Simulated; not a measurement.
# MgH2 (Pbcn): Si_Mg, q = 0, part 2 of 2

How does the lattice of MgH2 (Pbcn) respond to Si_Mg at charge 0, and which states lie at the filling edge? The model is a cell of 96 host atoms with 1 Mg taken out and 1 Si put in.

Plane-wave PAW DFT, PBEsol; relaxation and single points of a defect supercell.

So far: The starting structure; Geometry, PBEsol.

### 3. Single point

Level of this step: plane-wave PAW DFT, PBEsol; single point of a neutral defect supercell on the structure relaxed with PBEsol.

Defect states can disperse in a cell of this size, so the energy is taken again at a 2×2×2 shifted mesh, on the relaxed structure. This run also reports how far each state near the gap is spread.

The sampling is now a 2×2×2 shifted mesh.

Contents of q0.point/input.yaml:

```yaml
crystal:
  checkpoint: "../q0.relax.run"
  host: checkpoint
basis:
  ecutwfc: 420
  xc_grid: 2
hamiltonian:
  xc: pbesol
kpoints:
  mp_grid: { grid: [2, 2, 2], shift: [0.5, 0.5, 0.5] }
scf:
  occupations: { method: fermi_dirac, width: 0.01 }
  max_iter: 60
output:
  forces: true
  eigenvalues: true
  charged_corrections:
    epsilon: [4.23, 4.33, 4.34]
    static_epsilon: [11.82, 11.4, 11.83]
    defect_position: [0.5, 0.665234, 0.375]
  eigenstates: { localisation: true }
  populations: true
  band_densities: [{ bands: [v1, v1] }, { bands: [c1, c1] }]
  write_density: true
  write_potential: true
  volumetric_format: npy
checkpoint:
  read: "../q0.relax.run"
  write: "../q0.point.run"
  compress: false
  write_wavefunctions: false
  write_every: 100000
```

On the command line:

```console
> dft run input.yaml --threads 4 --pin off --max-ram 7536MiB --backend cpu --events-out ev --progress --plain --runs-dir out
```

Numbers of over 12 decimals in the logs are rounded to 6 here.

The log of the run:

```text
[...]
crystal.checkpoint: the structure is that of <dir>, a `relax` run, at its step 8: its result, under pbesol at a charge of 0 e; 96 atoms read, 0 with a starting moment; crystal.structure_sha256 for this input is
[...]
Crystal: 96 atoms, lattice volume = 945.341 Å³
Basis set: ecut = 420 eV, 18469 PW (Γ), exchange–correlation on 120×150×144 points (8 copies of the dense FFT grid, shifted against one another)
Bands: 285, of which v1, the nominal top of the filled ones, is band 189 counted from 1 (188 counted from 0)
Symmetry: 1 space group operations
[...]
k-points: 4 of 8 (time reversal used)
[...]
Stability of the state it starts from, as read at its close in the unpolarized treatment: not read negative (Ritz values of 1 − χ₀K, real part plus size of imaginary part, from 1.0 to 1.4, by its mixing steps under no symmetry)
[...]
iter 1 solved again at ethr=2.38e-7 eV; its pass at ethr=3.10e-3 eV (dr2=8.98e-4 eV) is discarded
[...]
SCF iter   5: F=-60911.136010 eV  HF=-60911.136010 eV  |F-HF|=7.91e-9  |Δ(HF+E_count)|=   5.45e-8  Δρ=1.21e-6  dr2=2.86e-8  ethr=2.65e-11  ⟨swp⟩=15.8  Hψ=7928  notcnv=0
SCF 1 converged in 5 iterations: F = -60911.136010 eV  dr2 = 2.86e-8
[...]
SCF converged after 5 iterations
Free energy (F): -60911.136010 eV
[...]
Internal energy: -60911.136010 eV  (E = F + TS)
E sigma→0 (E₀):  -60911.136010 eV
Fermi energy:    5.231711 eV
[...]
--- Forces (eV/Å), atoms counted from 1 ---
  atom   1  Mg     0.00069921     0.00872807     0.01764089
  atom   2  Mg    -0.00372420     0.00539961     0.00881120
  [... 2 atoms left out ...]
  atom   5  H     -0.00415645    -0.00058772    -0.00461149
  [... 25 atoms left out ...]
  atom  31  H      0.01480666     0.01558374     0.00585481
  [... 1 atom left out ...]
  atom  33  H     -0.03891913    -0.02598917     0.00949649
  [... 1 atom left out ...]
  atom  35  H     -0.02264653     0.00001556    -0.01607421
  [... 32 atoms left out ...]
  atom  68  H      0.00198736     0.00870347     0.00628238
  [... 7 atoms left out ...]
  atom  76  Si     0.00652044     0.00765811    -0.00771125
  [... 1 atom left out ...]
  atom  78  H      0.00392547     0.00871167     0.00972540
  [... 5 atoms left out ...]
  atom  84  H      0.00084425    -0.02263366    -0.00998075
  [... 1 atom left out ...]
  atom  86  Mg     0.00437014    -0.00486679    -0.00287897
  [... 7 atoms left out ...]
  atom  94  H      0.01281921     0.01028325    -0.00252766
  [... 2 atoms left out ...]
  max |Σ_I F_I| component: 3.59e-5 eV/Å
--- Band table (eV) ---
[...]
[... further k-points left out ...]
--- Löwdin populations: 96 sites ---
  site symbol       q [e]
     0     Mg      8.5680
     1     Mg      8.5801
  [... 2 atoms left out ...]
     4      H      1.6587
  [... 25 atoms left out ...]
    30      H      1.3765
  [... 1 atom left out ...]
    32      H      1.4717
  [... 1 atom left out ...]
    34      H      1.4426
  [... 32 atoms left out ...]
    67      H      1.6642
  [... 7 atoms left out ...]
    75     Si      3.9782
  [... 1 atom left out ...]
    77      H      1.3764
  [... 5 atoms left out ...]
    83      H      1.4722
  [... 1 atom left out ...]
    85     Mg      8.5836
  [... 7 atoms left out ...]
    93      H      1.3988
  [... 2 atoms left out ...]
  spilling = 0.007773 (of n_electrons = 378.000000)
--- Band densities, each state counted as filled ---
  window                                       electrons  max residual (eV)  cut levels
  bands: [v1, v1]                               2.000000            9.8e-10           0
  bands: [c1, c1]                               2.000000             1.9e-4           0
```

Run time: 76 s. Hardware: 4 threads of Arm Neoverse V1, shared host; peak memory 4.7 GiB.

Under PBEsol at a 2×2×2 shifted mesh the largest force component on this structure is 0.04 eV/Å.

States next to the filling edge at the first k-point, on the run's own zero (eigenstates.tsv). The participation number counts the atoms that a state is spread over, of 96; bands count from 0.

| spin | band | energy (eV) | occupation | participation | largest share on | share |
| --- | --- | --- | --- | --- | --- | --- |
| both | 183 | 1.879 | 2.00 | 46.9 | H53 | 0.05 |
| both | 184 | 1.919 | 2.00 | 57.6 | H23 | 0.04 |
| both | 185 | 1.967 | 2.00 | 52.8 | H10 | 0.04 |
| both | 186 | 2.023 | 2.00 | 55.3 | H56 | 0.04 |
| both | 187 | 2.067 | 2.00 | 59.3 | H17 | 0.03 |
| both | 188 | 4.429 | 2.00 | 14.2 | Si76 | 0.19 |
| both | 189 | 6.146 | 0.00 | 83.3 | Si76 | 0.03 |
| both | 190 | 6.228 | 0.00 | 81.2 | Si76 | 0.03 |
| both | 191 | 6.340 | 0.00 | 63.2 | Si76 | 0.05 |
| both | 192 | 6.450 | 0.00 | 52.4 | Si76 | 0.06 |
| both | 193 | 6.558 | 0.00 | 78.8 | H35 | 0.03 |

Under PBEsol at the first k-point of a 2×2×2 shifted mesh, the highest filled state is spread over 14 of 96 atoms, and the lowest empty one, 1.72 eV above it, is spread over 83 of 96 atoms.

Löwdin populations of the atoms near the centre, and their excess over far atoms of the same element, which can also hold differences between inequivalent host sites (the log counts sites from 0):

| atom | distance from the centre (Å) | electrons | excess |
| --- | --- | --- | --- |
| Si76 | 0.04 | 3.978 | - |
| H78 | 1.76 | 1.376 | -0.293 |
| H31 | 1.79 | 1.377 | -0.293 |
| H94 | 1.79 | 1.399 | -0.271 |
| H35 | 1.91 | 1.443 | -0.227 |
| H84 | 1.93 | 1.472 | -0.197 |
| H33 | 1.97 | 1.472 | -0.198 |
| H5 | 3.02 | 1.659 | -0.011 |

Smooth density of the highest filled band in the ac plane at fractional y = 0.665, through the centre, with atoms of Mg and H and Si within 0.45 Å of it.

Ten steps, logarithmic in the rise over the least value, from '0' (0.00 × 1e-2 Å⁻³) to '9' (9.87 × 1e-2 Å⁻³), each cell a mean:
```
1111000000001345432000000
0010000000001234321000000
0000000011112222210000000
0000000123321100000000000
0000001234432000000000010
1000001345542001111000111
1000001245531123332101221
1000000123211345543200221
1100000011123456654310111
1111012333333567765310001
1222123443222468765310001
1222123432133346654210001
1111122212578763222110001
0010111026899997400110000
1000000147997898510110000
1000000147998997401111000
1000000025899985123211111
1000012333467751234321222
1100024567632212344311332
1100134678753222333211222
1100024677754211111000111
1111023566543101100000001
1222012444431024431000001
1222001222210245532000001
```
Columns run along a (9.0 Å), rows up along c (9.8 Å). Atoms in or near the plane, at fractional coordinates: Mg at (0.00, 0.38), H at (0.11, 0.04), H at (0.39, 0.21), Mg at (0.00, 0.88), H at (0.11, 0.54), H at (0.38, 0.72), Si at (0.50, 0.37), H at (0.62, 0.03), H at (0.89, 0.21), Mg at (0.50, 0.88), H at (0.60, 0.53), H at (0.88, 0.71).

Smooth density of the lowest empty band in the ac plane at fractional y = 0.665, through the centre, with atoms of Mg and H and Si within 0.45 Å of it.

Ten steps, logarithmic in the rise over the least value, from '0' (0.05 × 1e-2 Å⁻³) to '9' (1.97 × 1e-2 Å⁻³), each cell a mean:
```
6666420012333333322111345
4566543223312245543323333
6556544444434345554455546
5444433445422334444456664
5443112334432233211346776
6543333221123444432025666
5555555443024567766532455
3456666655334678888765312
1356666666533578999887641
1245555666543468999988753
2134444566665337888888764
4343322346788754677776654
4454321135799986444444444
2455433334689998643200112
5334333456776787653223324
4211123457888765433334543
3332223356899975311234554
4555555544689986432123454
4566777776247776654433433
3567888888523566666555421
1457888898753456676666541
1135677888754345666666653
3322456777654323455566554
5554213445554310123444455
```
Columns run along a (9.0 Å), rows up along c (9.8 Å). Atoms in or near the plane, at fractional coordinates: Mg at (0.00, 0.38), H at (0.11, 0.04), H at (0.39, 0.21), Mg at (0.00, 0.88), H at (0.11, 0.54), H at (0.38, 0.72), Si at (0.50, 0.37), H at (0.62, 0.03), H at (0.89, 0.21), Mg at (0.50, 0.88), H at (0.60, 0.53), H at (0.88, 0.71).

Electrostatic potential energy in the ac plane at fractional y = 0.665, through the centre, with atoms of Mg and H and Si within 0.45 Å of it. With pseudopotentials it is smooth inside the atoms' cores, unlike the true potential.

Values in eV, 13 rows by 16 columns, each cell a mean:
```
-16  -1   5   7   7   6   2 -11 -16  -2   5   7   7   6   2 -11
-49 -14   4   7   8   6  -4 -41 -48 -15   4   7   7   5  -4 -42
-15  -1   5   7   7   6   2 -10 -15  -1   6   7   7   6   2 -10
  5   6   5   3   3   2  -2   5   5   6   6   4   4   2  -5   4
  7   6   3  -2  -3   2   5   7   7   6   4  -2  -3   2   4   7
  7   1  -1   1   1   4   6   7   6  -3   0   1   0   3   6   7
  0   1   3   6   7   7   5   0  -2  -4   2   6   6   6   5   1
-39 -10   4   7   8   6  -5 -36 -41 -13   4   7   7   6  -2 -31
-38  -9   4   7   7   6  -5 -36 -41 -13   5   7   8   6  -2 -30
  1   4   6   6   6   5   1   0   0   4   6   7   6   5   1   1
  7   6   4   0  -1   1  -1   6   7   7   5   1   0   1  -2   6
  7   5   2  -2  -4   2   6   7   7   6   3  -2  -4   1   6   7
  5  -1  -1   4   4   5   6   5   5   1  -1   4   3   5   6   5
```
Columns run along a (9.0 Å; values clipped at the 3rd and 97th percentile), rows up along c (9.8 Å). Atoms in or near the plane, at fractional coordinates: Mg at (0.00, 0.38), H at (0.11, 0.04), H at (0.39, 0.21), Mg at (0.00, 0.88), H at (0.11, 0.54), H at (0.38, 0.72), Si at (0.50, 0.37), H at (0.62, 0.03), H at (0.89, 0.21), Mg at (0.50, 0.88), H at (0.60, 0.53), H at (0.88, 0.71).

From the caveats of place-levels on the PBEsol run of this state at a 2×2×2 shifted mesh, each cut to its opening words:

- charge 0: its displacements don't fall off away from the defect: farther atoms stand 0.017 Å off the host's places

### 4. What came out

- charge: 0
- total moment: none, the run has no spin polarisation
- energy gained in the first finished relaxation of this state as set up: 0.67 eV, from the randomly displaced start
- largest displacement from the ideal sites: 0.23 Å
- neighbours of Si76: H 1.76, H 1.76, H 1.80, H 1.89, H 1.97, H 1.97 Å
- move of Si76 off its site: 0.04 Å
- highest filled state at the first k-point: spread over 14 of 96 atoms
- lowest empty state at the first k-point: 1.72 eV above it, spread over 83 of 96 atoms

**Reading.** At charge 0 the cell relaxes by 0.67 eV from its start (a figure that depends in part on that start) in its first finished relaxation; after the last one (PBEsol) atoms stand up to 0.23 Å from the ideal sites; at the first k-point the highest filled state is spread over 14 of 96 atoms and the lowest empty one lies 1.72 eV above it. place-levels (PBEsol) holds charge 0 at 0 μB, and puts (+1/0) at 2.47 eV (no change of the lowest state) above the valence top, with a gap of 3.40 eV. The energy fell by 0.674 eV from the randomly displaced start; against the sites as typed, H78 ends farthest off, by 0.23 Å, once the mean shift is taken out. What this leaves open: the images are only 9.0 Å apart; PBEsol makes the gap too small and tends to spread out bound carriers.

[Logs are printed without paths, hosts, clocks, repeated set-up lines and the standing remarks that a program may print on its own settings, such as how far it seeks lower states.]

[Hosts, paths, dates, database ids (printed as entryN), source tags and the programs' standing remarks are cut or masked in the printed files.]

[A defect's name tells the site on which it was built; relaxed atoms can leave that site.]

[For some hosts the program warned that the k-mesh of the response run may be too coarse for force constants and the static dielectric constant; such warnings are not shown here.]
